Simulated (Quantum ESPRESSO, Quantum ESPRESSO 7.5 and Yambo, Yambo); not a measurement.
## Beyond one shot: Diamond (Fd-3m, 2 atoms a cell)

Aim: iterate the self-energy on Diamond (Fd-3m, 2 atoms a cell) and follow the gap from cycle to cycle.

Main program and level: Quantum ESPRESSO 7.5 and Yambo 5.3.0; PBE and many-body steps on it, plane waves.

**What was measured.**

- Gap 5.47 eV: experimental band gap used as input; bulk crystal (quoted in “Enhanced Electron Emission Performance and Air‐Surface Stability in ScO‐Terminated Diamond for Thermionic Energy Converters”, 2024, pmc:11600692).

- Gap 5.5 eV: band gap, experimental literature value; bulk crystal (quoted in “Fermi level pinning by defects can explain the large reported carbon 1s binding energy variations in diamond”, 2019, arxiv:1902.02958).

This is a report of a sequence of runs, with most program output left out.

## (1) Set-up

The structure is cubic, space group Fd-3m (No. 227). The conventional cell has a = 3.567 Å, b = 3.567 Å, c = 3.567 Å, α = 90.00°, β = 90.00°, γ = 90.00°. Nearest to C lie 4 C at 1.54 Å.

The cell and positions come from the Crystallography Open Database and are kept as given unless a step says otherwise.

## (2) Empty states on the mesh, 6×6×6 mesh, 51 bands

This step: Quantum ESPRESSO 7.5; DFT, PBE, plane waves, norm-conserving pseudopotentials.

The sums over transitions need many empty states on a uniform mesh; this step solves for them.

pw.in

```
&control
  calculation = 'nscf'
  prefix = 'x'
  outdir = 'o'
  pseudo_dir = 'pseudo'
/
&system
  ibrav = 0
  nat = 2
  ntyp = 1
  ecutwfc = 74.0
  nbnd = 51
  force_symmorphic = .true.
/
&electrons
  conv_thr = 1e-9
  electron_maxstep = 80
  diago_full_acc = .true.
  diago_thr_init = 5e-6
/
ATOMIC_SPECIES
  C 12.011 C.upf
CELL_PARAMETERS angstrom
  -0.0000000000 1.7833700000 1.7833700000
  1.7833700000 -0.0000000000 1.7833700000
  1.7833700000 1.7833700000 0.0000000000
ATOMIC_POSITIONS crystal
  C 0.0000000000 0.0000000000 0.0000000000
  C 0.2500000000 0.2500000000 0.2500000000
K_POINTS automatic
  6 6 6 0 0 0
```

Command:

```console
$ OMP_NUM_THREADS=1 mpirun -n 8 pw.x -nk 4 -in pw.in > pw.out
```

Wall time 1.5 s (8 MPI ranks of Arm Neoverse V1, shared host); peak memory 0.05 GiB; 11 s of CPU time.

Numbers from this step:

- gap: 4.207 eV
- k of the valence top: 0, 0, 0
- k of the conduction bottom: 0, 0.3333, 0.3333
- least direct gap: 5.626 eV
- k points computed: 16
- lowest point of the top converged band, above the valence top: 119.3721 eV

On this mesh the gap is 4.207 eV.

The density comes from a self-consistent run that is not shown.

## (3) Conversion and set-up

This step: Yambo 5.3.0; conversion and set-up on PBE, plane waves, norm-conserving pseudopotentials.

The states are converted to the many-body program's format and the q mesh is built.

Command:

```console
$ (cd o/x.save; p2y > p2y.log; mv SAVE ../..); yambo > setup.log
```

## (4) G0W0

G0W0 replaces the xc potential by the self-energy, built once from these orbitals. Only a window of levels is corrected, while the sums run over the empty bands that the input names.

This step: G0W0 on PBE, plane waves, norm-conserving pseudopotentials.

gw1.in

```
HF_and_locXC
gw0
dyson
ppa
em1d
rim_cut
RandQpts= 1000000
RandGvec= 1 RL
EXXRLvcs= 74 Ry
VXCRLvcs= 296 Ry
Chimod= "HARTREE"
% BndsRnXp
 1 | 51 |
%
NGsBlkXp= 15.5 Ry
% LongDrXp
 1 | 1 | 1 |
%
% GbndRnge
 1 | 51 |
%
DysSolver= "n"
ExtendOut
PPAPntXp= 27.21138 eV
% QPkrange
 1 | 16 | 2 | 8 |
%
```

Command:

```console
$ OMP_NUM_THREADS=1 mpirun -n 8 yambo -F gw1.in -J gw1 -C gw1 > gw1.log
```

Numbers from this step:

* G0W0 gap on the mesh: 5.489 eV
* starting gap on the mesh: 4.207 eV
* k of the valence top: 0, 0, 0
* k of the conduction bottom: 0, 0.3333, 0.3333
* least direct G0W0 gap on the computed points: 7.370 eV
* Z at the valence top: 0.8310
* Z at the conduction bottom: 0.8403

The gap on the mesh goes from 4.21 eV to 5.49 eV, a correction of +1.28 eV.

## (5) evGW0, cycle 1

This step: evGW0 on PBE, plane waves, norm-conserving pseudopotentials.

gw2.in, as its differences from gw1.in of step 4:

```diff
@@ -27 +27,2 @@
 %
+GfnQPdb= "E < ./gw1/ndb.QP"
```

Command:

```console
$ OMP_NUM_THREADS=1 mpirun -n 8 yambo -F gw2.in -J gw2,gw1_W -C gw2 > gw2.log
```

Numbers from this step:

```
quasiparticle gap on the mesh                         : 5.621 eV
gap of the density functional on the mesh             : 4.207 eV
k of the valence top                                  : 0, 0, 0
k of the conduction bottom                            : 0, 0.3333, 0.3333
least direct quasiparticle gap on the computed points : 7.548 eV
Z at the valence top                                  : 0.8356
Z at the conduction bottom                            : 0.8500
```

Against G0W0 in Yambo (6×6×6 mesh, 51 bands, screening to 210.9 eV, Godby-Needs plasmon pole), the gap moves by +0.132 eV.

The program's own table gives 5.813 eV, which is too large where the input levels are shifted: this version takes Σc at the unshifted level E₀, yet steps from the shifted one. The value above is the Newton step from E₀, E₀ + Z(Σc + Σx − Vxc), rebuilt from the printed columns.

## (6) evGW0, cycle 2

The corrected levels of the last cycle go back in.

gw3.in, as its differences from gw2.in of step 5:

```diff
@@ -27,2 +27,2 @@
 %
-GfnQPdb= "E < ./gw1/ndb.QP"
+GfnQPdb= "E < ./gw2_fix/ndb.QP"
```

Command:

```console
$ OMP_NUM_THREADS=1 mpirun -n 8 yambo -F gw3.in -J gw3,gw1_W -C gw3 > gw3.log
```

This step gave:

```
quasiparticle gap on the mesh                         : 5.637 eV
gap of the density functional on the mesh             : 4.207 eV
k of the valence top                                  : 0, 0, 0
k of the conduction bottom                            : 0, 0.3333, 0.3333
least direct quasiparticle gap on the computed points : 7.570 eV
```

Against the cycle before, the gap moves by +0.016 eV.

The program's own table gives 5.847 eV, which is too large where the input levels are shifted: this version takes Σc at the unshifted level E₀, yet steps from the shifted one. The value above is the Newton step from E₀, E₀ + Z(Σc + Σx − Vxc), rebuilt from the printed columns.

## (7) evGW0, cycle 3

gw4.in, as its differences from gw3.in of step 6:

```diff
@@ -27,2 +27,2 @@
 %
-GfnQPdb= "E < ./gw2_fix/ndb.QP"
+GfnQPdb= "E < ./gw3_fix/ndb.QP"
```

Command:

```console
$ OMP_NUM_THREADS=1 mpirun -n 8 yambo -F gw4.in -J gw4,gw1_W -C gw4 > gw4.log
```

Numbers from this step:

- quasiparticle gap on the mesh: 5.639 eV
- gap of the density functional on the mesh: 4.207 eV
- k of the valence top: 0, 0, 0
- k of the conduction bottom: 0, 0.3333, 0.3333
- least direct quasiparticle gap on the computed points: 7.573 eV

Against the cycle before, the gap moves by +0.002 eV.

The program's own table gives 5.851 eV, which is too large where the input levels are shifted: this version takes Σc at the unshifted level E₀, yet steps from the shifted one. The value above is the Newton step from E₀, E₀ + Z(Σc + Σx − Vxc), rebuilt from the printed columns.

## (8) evGW, cycle 1

This step: evGW on PBE, plane waves, norm-conserving pseudopotentials.

gw5.in, as its differences from gw4.in of step 7:

```diff
@@ -27,2 +27,3 @@
 %
-GfnQPdb= "E < ./gw3_fix/ndb.QP"
+GfnQPdb= "E < ./gw1/ndb.QP"
+XfnQPdb= "E < ./gw1/ndb.QP"
```

Command:

```console
$ OMP_NUM_THREADS=1 mpirun -n 8 yambo -F gw5.in -J gw5 -C gw5 > gw5.log
```

This step gave:

```
quasiparticle gap on the mesh                         : 5.804 eV
gap of the density functional on the mesh             : 4.207 eV
k of the valence top                                  : 0, 0, 0
k of the conduction bottom                            : 0, 0.3333, 0.3333
least direct quasiparticle gap on the computed points : 7.740 eV
```

Against G0W0 in Yambo (6×6×6 mesh, 51 bands, screening to 210.9 eV, Godby-Needs plasmon pole), the gap moves by +0.315 eV.

The program's own table gives 5.983 eV, which is too large where the input levels are shifted: this version takes Σc at the unshifted level E₀, yet steps from the shifted one. The value above is the Newton step from E₀, E₀ + Z(Σc + Σx − Vxc), rebuilt from the printed columns.

## (9) evGW, cycle 2

gw6.in, as its differences from gw5.in of step 8:

```diff
@@ -27,3 +27,3 @@
 %
-GfnQPdb= "E < ./gw1/ndb.QP"
-XfnQPdb= "E < ./gw1/ndb.QP"
+GfnQPdb= "E < ./gw5_fix/ndb.QP"
+XfnQPdb= "E < ./gw5_fix/ndb.QP"
```

Command:

```console
$ OMP_NUM_THREADS=1 mpirun -n 8 yambo -F gw6.in -J gw6 -C gw6 > gw6.log
```

Numbers from this step:

- quasiparticle gap on the mesh: 5.886 eV
- gap of the density functional on the mesh: 4.207 eV
- k of the valence top: 0, 0, 0
- k of the conduction bottom: 0, 0.3333, 0.3333
- least direct quasiparticle gap on the computed points: 7.834 eV

Against the cycle before, the gap moves by +0.082 eV.

The program's own table gives 6.100 eV, which is too large where the input levels are shifted: this version takes Σc at the unshifted level E₀, yet steps from the shifted one. The value above is the Newton step from E₀, E₀ + Z(Σc + Σx − Vxc), rebuilt from the printed columns.

## (10) evGW, cycle 3

gw7.in, as its differences from gw6.in of step 9:

```diff
@@ -27,3 +27,3 @@
 %
-GfnQPdb= "E < ./gw5_fix/ndb.QP"
-XfnQPdb= "E < ./gw5_fix/ndb.QP"
+GfnQPdb= "E < ./gw6_fix/ndb.QP"
+XfnQPdb= "E < ./gw6_fix/ndb.QP"
```

Command:

```console
$ OMP_NUM_THREADS=1 mpirun -n 8 yambo -F gw7.in -J gw7 -C gw7 > gw7.log
```

This step gave:

```yaml
quasiparticle_gap_on_the_mesh: 5.908 eV
gap_of_the_density_functional_on_the_mesh: 4.207 eV
k_of_the_valence_top: 0, 0, 0
k_of_the_conduction_bottom: 0, 0.3333, 0.3333
least_direct_quasiparticle_gap_on_the_computed_points: 7.859 eV
```

Against the cycle before, the gap moves by +0.022 eV.

The program's own table gives 6.131 eV, which is too large where the input levels are shifted: this version takes Σc at the unshifted level E₀, yet steps from the shifted one. The value above is the Newton step from E₀, E₀ + Z(Σc + Σx − Vxc), rebuilt from the printed columns.

## (11) evGW, cycle 4

gw8.in, as its differences from gw7.in of step 10:

```diff
@@ -27,3 +27,3 @@
 %
-GfnQPdb= "E < ./gw6_fix/ndb.QP"
-XfnQPdb= "E < ./gw6_fix/ndb.QP"
+GfnQPdb= "E < ./gw7_fix/ndb.QP"
+XfnQPdb= "E < ./gw7_fix/ndb.QP"
```

Command:

```console
$ OMP_NUM_THREADS=1 mpirun -n 8 yambo -F gw8.in -J gw8 -C gw8 > gw8.log
```

This step gave:

```yaml
quasiparticle_gap_on_the_mesh: 5.914 eV
gap_of_the_density_functional_on_the_mesh: 4.207 eV
k_of_the_valence_top: 0, 0, 0
k_of_the_conduction_bottom: 0, 0.3333, 0.3333
least_direct_quasiparticle_gap_on_the_computed_points: 7.866 eV
```

Against the cycle before, the gap moves by +0.006 eV.

The program's own table gives 6.139 eV, which is too large where the input levels are shifted: this version takes Σc at the unshifted level E₀, yet steps from the shifted one. The value above is the Newton step from E₀, E₀ + Z(Σc + Σx − Vxc), rebuilt from the printed columns.

## (12) The runs together

```
           run   mesh  bands  screening cutoff (eV)  DFT gap (eV)  gap on the mesh (eV)  direct (eV)
          G0W0  6×6×6     51                  210.9         4.207                 5.489        7.370
evGW0, cycle 1  6×6×6     51                  210.9         4.207                 5.621        7.548
evGW0, cycle 2  6×6×6     51                  210.9         4.207                 5.637        7.570
evGW0, cycle 3  6×6×6     51                  210.9         4.207                 5.639        7.573
 evGW, cycle 1  6×6×6     51                  210.9         4.207                 5.804        7.740
 evGW, cycle 2  6×6×6     51                  210.9         4.207                 5.886        7.834
 evGW, cycle 3  6×6×6     51                  210.9         4.207                 5.908        7.859
 evGW, cycle 4  6×6×6     51                  210.9         4.207                 5.914        7.866
```

## (13) Results

```json
{
  "G0W0": "5.489 eV",
  "evGW0, cycle 1": "5.621 eV",
  "evGW0, cycle 2": "5.637 eV",
  "evGW0, cycle 3": "5.639 eV",
  "evGW, cycle 1": "5.804 eV",
  "evGW, cycle 2": "5.886 eV",
  "evGW, cycle 3": "5.908 eV",
  "evGW, cycle 4": "5.914 eV",
  "known limits": "not at the basis limit; coarse k mesh"
}
```

evGW0 ends at 5.64 eV, +0.15 eV from G0W0, after 3 cycles; the last moved the gap by 0.002 eV. evGW ends at 5.91 eV, +0.42 eV from G0W0, after 4 cycles; the last moved the gap by 0.006 eV. Against experiment, by evGW, cycle 4: the gap of 5.91 eV lies +0.44 eV from the measured 5.47 eV (kind not stated, quoted 2024); the gap of 5.91 eV lies +0.41 eV from the measured 5.5 eV (kind not stated, quoted 2019). These are gaps on the mesh, at modest bands and cutoff. The calculation has static nuclei and no excitons; a measured gap holds zero-point and thermal motion, which mostly lowers it. Bands and cutoff are finite, so the gap is not at the basis limit. The miss can reach some tenths of an eV and take either sign; the mesh is an error of its own. The 6×6×6 mesh is coarse for this cell, which bears on the long-range parts of exchange and screening.

[Paths, hosts, dates, memory and timing lines, banners, echoed tables and standing remarks are left out of the program output.]

[Logs are printed without paths, hosts, clocks, repeated set-up lines and the standing remarks that a program may print on its own settings, such as how far it seeks lower states.]

[Runs of the session that timed out or met a known fault of the program may be left out.]

[Hosts, paths, dates, database ids (printed as entryN), source tags and the programs' standing remarks are cut or masked in the printed files.]
